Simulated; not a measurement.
## Y: the spin part of the Knight shift

Aim: the contact shift that conduction electrons give to the nuclei of Y, and how far it is converged.

Method: DFT, PBE, plane-wave PAW, default files (PAW set soft_2), collinear spin, scalar-relativistic.

## (1) Starting point

The structure is hexagonal, space group P6_3/mmc (No. 194). Conventional cell: a = 3.647 Å, b = 3.647 Å, c = 5.731 Å, α = 90.00°, β = 90.00°, γ = 120.00°. Nearest to Y lie 12 Y at 3.56 to 3.65 Å.

The cell is an entry of the Crystallography Open Database; it need not be the form that is stable at ambient conditions.

## (2) Applying a field to the spins

A field acting on the spins alone polarises the electrons at the Fermi level, and through exchange the cores. The spin density that this leaves at a nucleus gives the contact field (2μ₀/3) μB ρ_s, and its ratio to B is the isotropic contact shift K; the spin-dipolar anisotropy is not included. The field, 200 T, is far above laboratory fields so that the moment stands clear of numerical noise; it splits the spins by 23 meV, against a smearing of 100 meV. The net moment comes from states near the Fermi level, so the mesh must be dense.

Input file input.yaml:

```yaml
crystal:
  lattice:
    - [3.6474, 0.0, 0.0]
    - [-1.8237, 3.1587410578, 0.0]
    - [0.0, 0.0, 5.7306]
  atoms:
    - { symbol: "Y", position: [0.6666666667, 0.3333333333, 0.75] }
    - { symbol: "Y", position: [0.3333333333, 0.6666666667, 0.25] }
kpoints:
  mp_grid: { grid: [17, 17, 10] }
scf:
  lower_state_search: "off"
  occupations: { method: fermi_dirac, width: 0.1 }
  convergence: { dr2_threshold: 1.0e-10 }
hamiltonian:
  xc: pbe
output:
  efg: { contact_densities: true }
  forces: true
  dos: { de: 0.02 }
  write_density: true
  write_potential: true
  elf: true
  volumetric_format: npy
magnetization:
  spin_polarized: true
  magnetic_field: 200
```

Command:

```
$ dft run input.yaml --threads 2 --pin off --max-ram 4096MiB --backend cpu --events-out ev --progress --plain --runs-dir out
```

Numbers of over 12 decimals in the logs are rounded to 6 here.

Log:

```text
[a pick of lines, long numbers rounded; other set-up, energy and force rows are left out]
Functional definition: PBE
Basis set: ecut = 420 eV, 1267 PW (Γ), exchange–correlation on 50×50×80 points (8 copies of the dense FFT grid, shifted against one another)
Symmetry: 24 space group operations
k-points: 198 of 2890
SCF iter   1: F=—  HF=-7694.555294 eV  |F-HF|=—  |Δ(HF+E_count)|=         —  Δρ=3.31e-2 (↑3.27e-2 ↓3.31e-2)  dr2=7.60e-2  dr2_m=6.41e-1  M=4.115 μB ∫|m|=4.115 μB  ethr=8.53e-4  ⟨swp⟩=1.0  Hψ=36638  notcnv=0
SCF iter   2: F=—  HF=-7696.757844 eV  |F-HF|=—  |Δ(HF+E_count)|=         —  Δρ=1.92e-2 (↑1.92e-2 ↓1.51e-2)  dr2=1.55e-1  dr2_m=1.57e-1  M=2.189 μB ∫|m|=2.189 μB  β_m=0.30  ethr=3.45e-4  ⟨swp⟩=2.7  Hψ=12778  notcnv=0
preconditioner: auto → Kerker (q_TF=auto, 2.272 Å⁻¹)  [metal: Δε(μ)=0.009 eV  Ē_g=3.211 eV  σ=0.100 eV  W_gap=0.02  n_scr=22 (ndim 8)  ℏωp=11.2 eV  f_vac=0.000  D(μ)=2.30/eV (n_scr^D=22)]
SCF iter   3: F=—  HF=-7696.976012 eV  |F-HF|=—  |Δ(HF+E_count)|=   2.18e-1  Δρ=1.54e-2 (↑1.54e-2 ↓1.24e-2)  dr2=1.07e-1  dr2_m=1.03e-1  M=1.935 μB ∫|m|=1.935 μB  β_m=0.30  ethr=3.45e-4  ⟨swp⟩=1.9  Hψ=8560  notcnv=0
SCF iter   4: F=—  HF=-7697.134471 eV  |F-HF|=—  |Δ(HF+E_count)|=   1.58e-1  Δρ=1.09e-2 (↑1.03e-2 ↓1.09e-2)  dr2=5.15e-3  dr2_m=6.67e-2  M=1.707 μB ∫|m|=1.707 μB  β_m=0.30  ethr=3.45e-4  ⟨swp⟩=2.1  Hψ=12267  notcnv=0
SCF iter   5: F=—  HF=-7697.217810 eV  |F-HF|=—  |Δ(HF+E_count)|=   8.33e-2  Δρ=8.43e-3 (↑8.38e-3 ↓8.43e-3)  dr2=2.58e-3  dr2_m=4.20e-2  M=1.570 μB ∫|m|=1.570 μB  β_m=0.30  ethr=2.34e-5  ⟨swp⟩=2.4  Hψ=10439  notcnv=0
SCF iter   6: F=—  HF=-7697.275663 eV  |F-HF|=—  |Δ(HF+E_count)|=   5.79e-2  Δρ=6.71e-3 (↑6.69e-3 ↓6.71e-3)  dr2=6.83e-5  dr2_m=2.71e-2  M=1.449 μB ∫|m|=1.449 μB  β_m=0.30  ethr=1.17e-5  ⟨swp⟩=2.6  Hψ=9492  notcnv=0
SCF iter   7: F=—  HF=-7697.311385 eV  |F-HF|=—  |Δ(HF+E_count)|=   3.57e-2  Δρ=5.41e-3 (↑5.41e-3 ↓5.39e-3)  dr2=1.07e-4  dr2_m=1.76e-2  M=1.354 μB ∫|m|=1.354 μB  β_m=0.30  ethr=3.10e-7  ⟨swp⟩=2.3  Hψ=11115  notcnv=0
SCF iter   8: F=—  HF=-7697.335362 eV  |F-HF|=—  |Δ(HF+E_count)|=   2.40e-2  Δρ=4.40e-3 (↑4.40e-3 ↓4.40e-3)  dr2=2.45e-5  dr2_m=1.17e-2  M=1.271 μB ∫|m|=1.271 μB  β_m=0.30  ethr=3.10e-7  ⟨swp⟩=2.0  Hψ=11206  notcnv=0
SCF iter   9: F=—  HF=-7697.351514 eV  |F-HF|=—  |Δ(HF+E_count)|=   1.62e-2  Δρ=3.62e-3 (↑3.62e-3 ↓3.62e-3)  dr2=1.17e-5  dr2_m=7.93e-3  M=1.200 μB ∫|m|=1.200 μB  β_m=0.30  ethr=1.12e-7  ⟨swp⟩=2.3  Hψ=11563  notcnv=0
SCF iter  10: F=—  HF=-7697.362651 eV  |F-HF|=—  |Δ(HF+E_count)|=   1.11e-2  Δρ=3.02e-3 (↑3.01e-3 ↓3.02e-3)  dr2=2.41e-5  dr2_m=5.50e-3  M=1.137 μB ∫|m|=1.137 μB  β_m=0.44  ethr=5.33e-8  ⟨swp⟩=2.5  Hψ=11735  notcnv=0
SCF iter  11: F=—  HF=-7697.387177 eV  |F-HF|=—  |Δ(HF+E_count)|=   2.45e-2  Δρ=1.37e-3 (↑1.30e-3 ↓1.37e-3)  dr2=9.32e-5  dr2_m=1.07e-3  M=0.894 μB ∫|m|=0.894 μB  β_m=0.82  ethr=5.33e-8  ⟨swp⟩=3.7  Hψ=14803  notcnv=0
SCF iter  12: F=—  HF=-7697.396308 eV  |F-HF|=—  |Δ(HF+E_count)|=   9.13e-3  Δρ=6.66e-4 (↑5.16e-4 ↓6.66e-4)  dr2=7.45e-5  dr2_m=2.05e-4  M=0.645 μB ∫|m|=0.647 μB  β_m=0.70  ethr=5.33e-8  ⟨swp⟩=4.0  Hψ=16620  notcnv=0
SCF iter  13: F=—  HF=-7697.400748 eV  |F-HF|=—  |Δ(HF+E_count)|=   4.44e-3  Δρ=2.09e-4 (↑2.09e-4 ↓1.78e-4)  dr2=1.86e-5  dr2_m=1.98e-5  M=0.342 μB ∫|m|=0.342 μB  β_m=0.96  ethr=5.33e-8  ⟨swp⟩=4.4  Hψ=17562  notcnv=0
SCF iter  14: F=—  HF=-7697.400885 eV  |F-HF|=—  |Δ(HF+E_count)|=   1.37e-4  Δρ=1.02e-4 (↑9.99e-5 ↓1.02e-4)  dr2=5.36e-7  dr2_m=6.03e-6  M=0.347 μB ∫|m|=0.347 μB  β_m=0.98  ethr=5.33e-8  ⟨swp⟩=2.2  Hψ=11290  notcnv=0
SCF iter  15: F=—  HF=-7697.401026 eV  |F-HF|=—  |Δ(HF+E_count)|=   1.41e-4  Δρ=2.96e-5 (↑2.96e-5 ↓2.37e-5)  dr2=1.04e-6  dr2_m=3.04e-7  M=0.295 μB ∫|m|=0.295 μB  β_m=0.99  ethr=2.44e-9  ⟨swp⟩=4.6  Hψ=16808  notcnv=0
SCF iter  16: F=—  HF=-7697.401031 eV  |F-HF|=—  |Δ(HF+E_count)|=   4.89e-6  Δρ=1.13e-5 (↑1.13e-5 ↓9.86e-6)  dr2=1.32e-7  dr2_m=5.19e-8  M=0.286 μB ∫|m|=0.286 μB  β_m=0.99  ethr=2.44e-9  ⟨swp⟩=2.5  Hψ=11538  notcnv=0
SCF iter  17: F=—  HF=-7697.401032 eV  |F-HF|=—  |Δ(HF+E_count)|=   7.93e-7  Δρ=1.67e-6 (↑1.02e-6 ↓1.67e-6)  dr2=2.95e-9  dr2_m=7.28e-10  M=0.280 μB ∫|m|=0.280 μB  β_m=1.00  ethr=5.99e-10  ⟨swp⟩=2.9  Hψ=12093  notcnv=0
SCF iter  18: F=—  HF=-7697.401032 eV  |F-HF|=—  |Δ(HF+E_count)|=   8.37e-9  Δρ=5.64e-7 (↑5.64e-7 ↓4.57e-7)  dr2=2.27e-10  dr2_m=1.27e-10  M=0.281 μB ∫|m|=0.281 μB  β_m=1.00  ethr=1.34e-11  ⟨swp⟩=2.0  Hψ=10385  notcnv=0
SCF iter  19: F=-7697.401032 eV  HF=-7697.401032 eV  |F-HF|=9.09e-13  |Δ(HF+E_count)|=   1.80e-9  Δρ=4.87e-8 (↑4.45e-8 ↓4.87e-8)  dr2=2.00e-12  dr2_m=9.89e-13  M=0.281 μB ∫|m|=0.281 μB  ethr=1.00e-12  ⟨swp⟩=6.3  Hψ=27880  notcnv=0
SCF converged after 19 iterations
Magnetization: 0.2808 μB (11.1404 up, 10.8596 down)
Absolute magnetization: 0.2808 μB (∫|ρ↑−ρ↓|, with the PAW one-centre terms)
Per-site moments (μB) at R_I (Å): [(0.081009, 1.466810), (0.081009, 1.466810)]
Free energy (F): -7697.401032 eV
Fermi energy:    9.277200 eV
--- Forces (eV/Å), atoms counted from 1 ---
--- PAW observables at the nuclei: V_zz in 10²¹ V/m², potentials from the cell's mean, atoms counted from 1 ---
  atom   1  Y  V_zz =    +2.734751   η = 0.0000   by run symmetry: allowed
            electrostatic potential = -5714.288493 V   contact ρ = 443910.738251 e/Å³   contact ρ_s (e/Å³): all electrons -0.025463, valence -0.016654
  atom   2  Y  V_zz =    +2.734751   η = 0.0000   by run symmetry: allowed
            electrostatic potential = -5714.288493 V   contact ρ = 443910.738251 e/Å³   contact ρ_s (e/Å³): all electrons -0.025463, valence -0.016654
--- Band table (eV; the first three rows and the last of 396) ---
  k-point 0 ↑: bands = ["-33.4133", "-33.3413", "-13.7010", "-13.2295", "-13.2295", "-13.1419", "-13.1419", "-13.1132", "4.5675", "7.3602", "10.0714", "10.9790", "10.9790", "11.2639", "11.5753", "11.5753"]
  k-point 1 ↑: bands = ["-33.4116", "-33.3431", "-13.6874", "-13.2274", "-13.2274", "-13.1441", "-13.1441", "-13.1284", "4.6326", "7.3135", "10.0116", "10.9390", "10.9390", "11.1984", "11.5182", "11.5182"]
  k-point 2 ↑: bands = ["-33.4065", "-33.3482", "-13.6477", "-13.2212", "-13.2212", "-13.1724", "-13.1503", "-13.1503", "4.8239", "7.1558", "9.8980", "10.8656", "10.8656", "11.0141", "11.3738", "11.3738"]
  k-point 197 ↓: bands = ["-33.2827", "-33.2827", "-13.5174", "-13.5174", "-13.3699", "-13.3699", "-13.1530", "-13.1530", "8.7401", "8.7401", "9.1756", "9.1756", "9.7749", "9.7749", "12.0378", "12.0378"]
```

Elapsed: 48 s, on 2 threads of Arm Neoverse N1, shared host; peak memory 0.57 GiB.

The moment is 0.281 μB a cell, a spin susceptibility of 392 × 10⁻⁶ emu per mole of atoms. With 7.769 T for 1 e/Å³:

| site | nucleus | contact shift (ppm) | from valence states | rest (mostly cores) |
| --- | --- | --- | --- | --- |
| Y | 89Y | -989 | -647 | -342 |

The split depends on the files: semicore shells that they treat as valence count in the first part.

Spin density in the ac plane at fractional y = 0.333, with atoms of Y within 0.2 Å of it.

Ten even steps from '0' (0.17 × 1e-2 e/Å³) to '9' (1.09 × 1e-2 e/Å³), each cell a mean:
```
11111112454311
11111112465311
12222112587311
22222245555542
33333368635874
33333368535764
22222234566432
12221112587311
11111112465311
11111112444321
10001123454321
10000134565532
10000245677643
10001356888753
22222357999864
32222468999864
21112357899864
10001246788753
10000235676542
10000134555432
10001123454321
```
Columns run along a (3.6 Å), rows up along c (5.7 Å). Atoms in or near the plane, at fractional coordinates: Y at (0.67, 0.75).

## (3) Is the response linear?

The shift is a ratio that holds only while the moment grows in step with the field, so the field is doubled.

Edit input.yaml of step 2 so:

```diff
@@ -19,9 +19,4 @@
   forces: true
-  dos: { de: 0.02 }
-  write_density: true
-  write_potential: true
-  elf: true
-  volumetric_format: npy
 magnetization:
   spin_polarized: true
-  magnetic_field: 200
+  magnetic_field: 400
```

Log:

```text
[a pick of lines, long numbers rounded; other set-up, energy and force rows are left out]
[...]
Basis set: ecut = 420 eV, 1267 PW (Γ), exchange–correlation on 50×50×80 points (8 copies of the dense FFT grid, shifted against one another)
[... 1 set-up line as in the run before ...]
k-points: 198 of 2890
[...]
SCF converged after 18 iterations
Magnetization: 0.5218 μB (11.2609 up, 10.7391 down)
Absolute magnetization: 0.5218 μB (∫|ρ↑−ρ↓|, with the PAW one-centre terms)
Per-site moments (μB) at R_I (Å): [(0.150689, 1.466810), (0.150689, 1.466810)]
Free energy (F): -7697.405729 eV
Fermi energy:    9.279013 eV
--- Forces (eV/Å), atoms counted from 1 ---
[...]
atom   1  Y  V_zz =    +2.658272   η = 0.0000   by run symmetry: allowed
[...]
atom   2  Y  V_zz =    +2.658272   η = 0.0000   by run symmetry: allowed
[...]
```

The job ended after 42 s (2 threads; peak memory 0.58 GiB).

The moment goes from 0.281 to 0.522 μB, a factor of 1.86, and the shift of Y from -989 to -826 ppm. The response is not linear at these fields: Y moves by +163 ppm, so the values depend on the field used.

## (4) Other settings

Each row names what differs in the settings from the first run, the PAW files staying the same unless named (PBE, default files (PAW set soft_2), mesh 17×17×10, fermi dirac smearing of 0.1 eV, cutoff 420 eV, 200 T). Shifts in ppm; times on 2 threads of Arm Neoverse N1, shared host.

| run | time | χ_s (10⁻⁶ emu/mol) | Y |
| --- | --- | --- | --- |
| first run | 48 s | 392 | -989 |
| volume × 1.040 | 45 s | 440 | -2240 |
| JTH files, cutoff 900 eV | 1.9 min | 393 | -983 |
| mesh 21×21×12 | 69 s | 392 | -976 |
| fermi dirac 0.025 eV | 41 s | 957 | -2300 |
| 2000 T | 34 s | 181 | -104 |

## (5) What came out

- 89Y contact shift: -989 ppm
- spin susceptibility: 392 × 10⁻⁶ emu per mole of atoms

**Reading.** The spin part of the Knight shift is -989 ppm on Y in the first run. The finer mesh 21×21×12 changes the shift of Y by +14 ppm, and no site by over 5 % or 5 ppm, so the mesh is near convergence at this smearing. Narrowing the smearing to 0.025 eV on the same mesh changes the shift of Y by -1308 ppm; a narrower smearing also needs a finer mesh, so this mixes a real change with noise. Other files change the shift of Y by +7 ppm (JTH files, with their own cutoff). Over the rows of this table on the first cell the shift spans -2300 to -104 ppm on Y. 1 further run of this session (failed, refused or on trial settings) is not shown. The orbital shift is left out; on d- and f-block metals such as Y it can be large.

[Logs are printed without paths, hosts, clocks, repeated set-up lines and the standing remarks that a program may print on its own settings, such as how far it seeks lower states.]

[Hosts, paths, dates, database ids (printed as entryN), source tags and the programs' standing remarks are cut or masked in the printed files.]
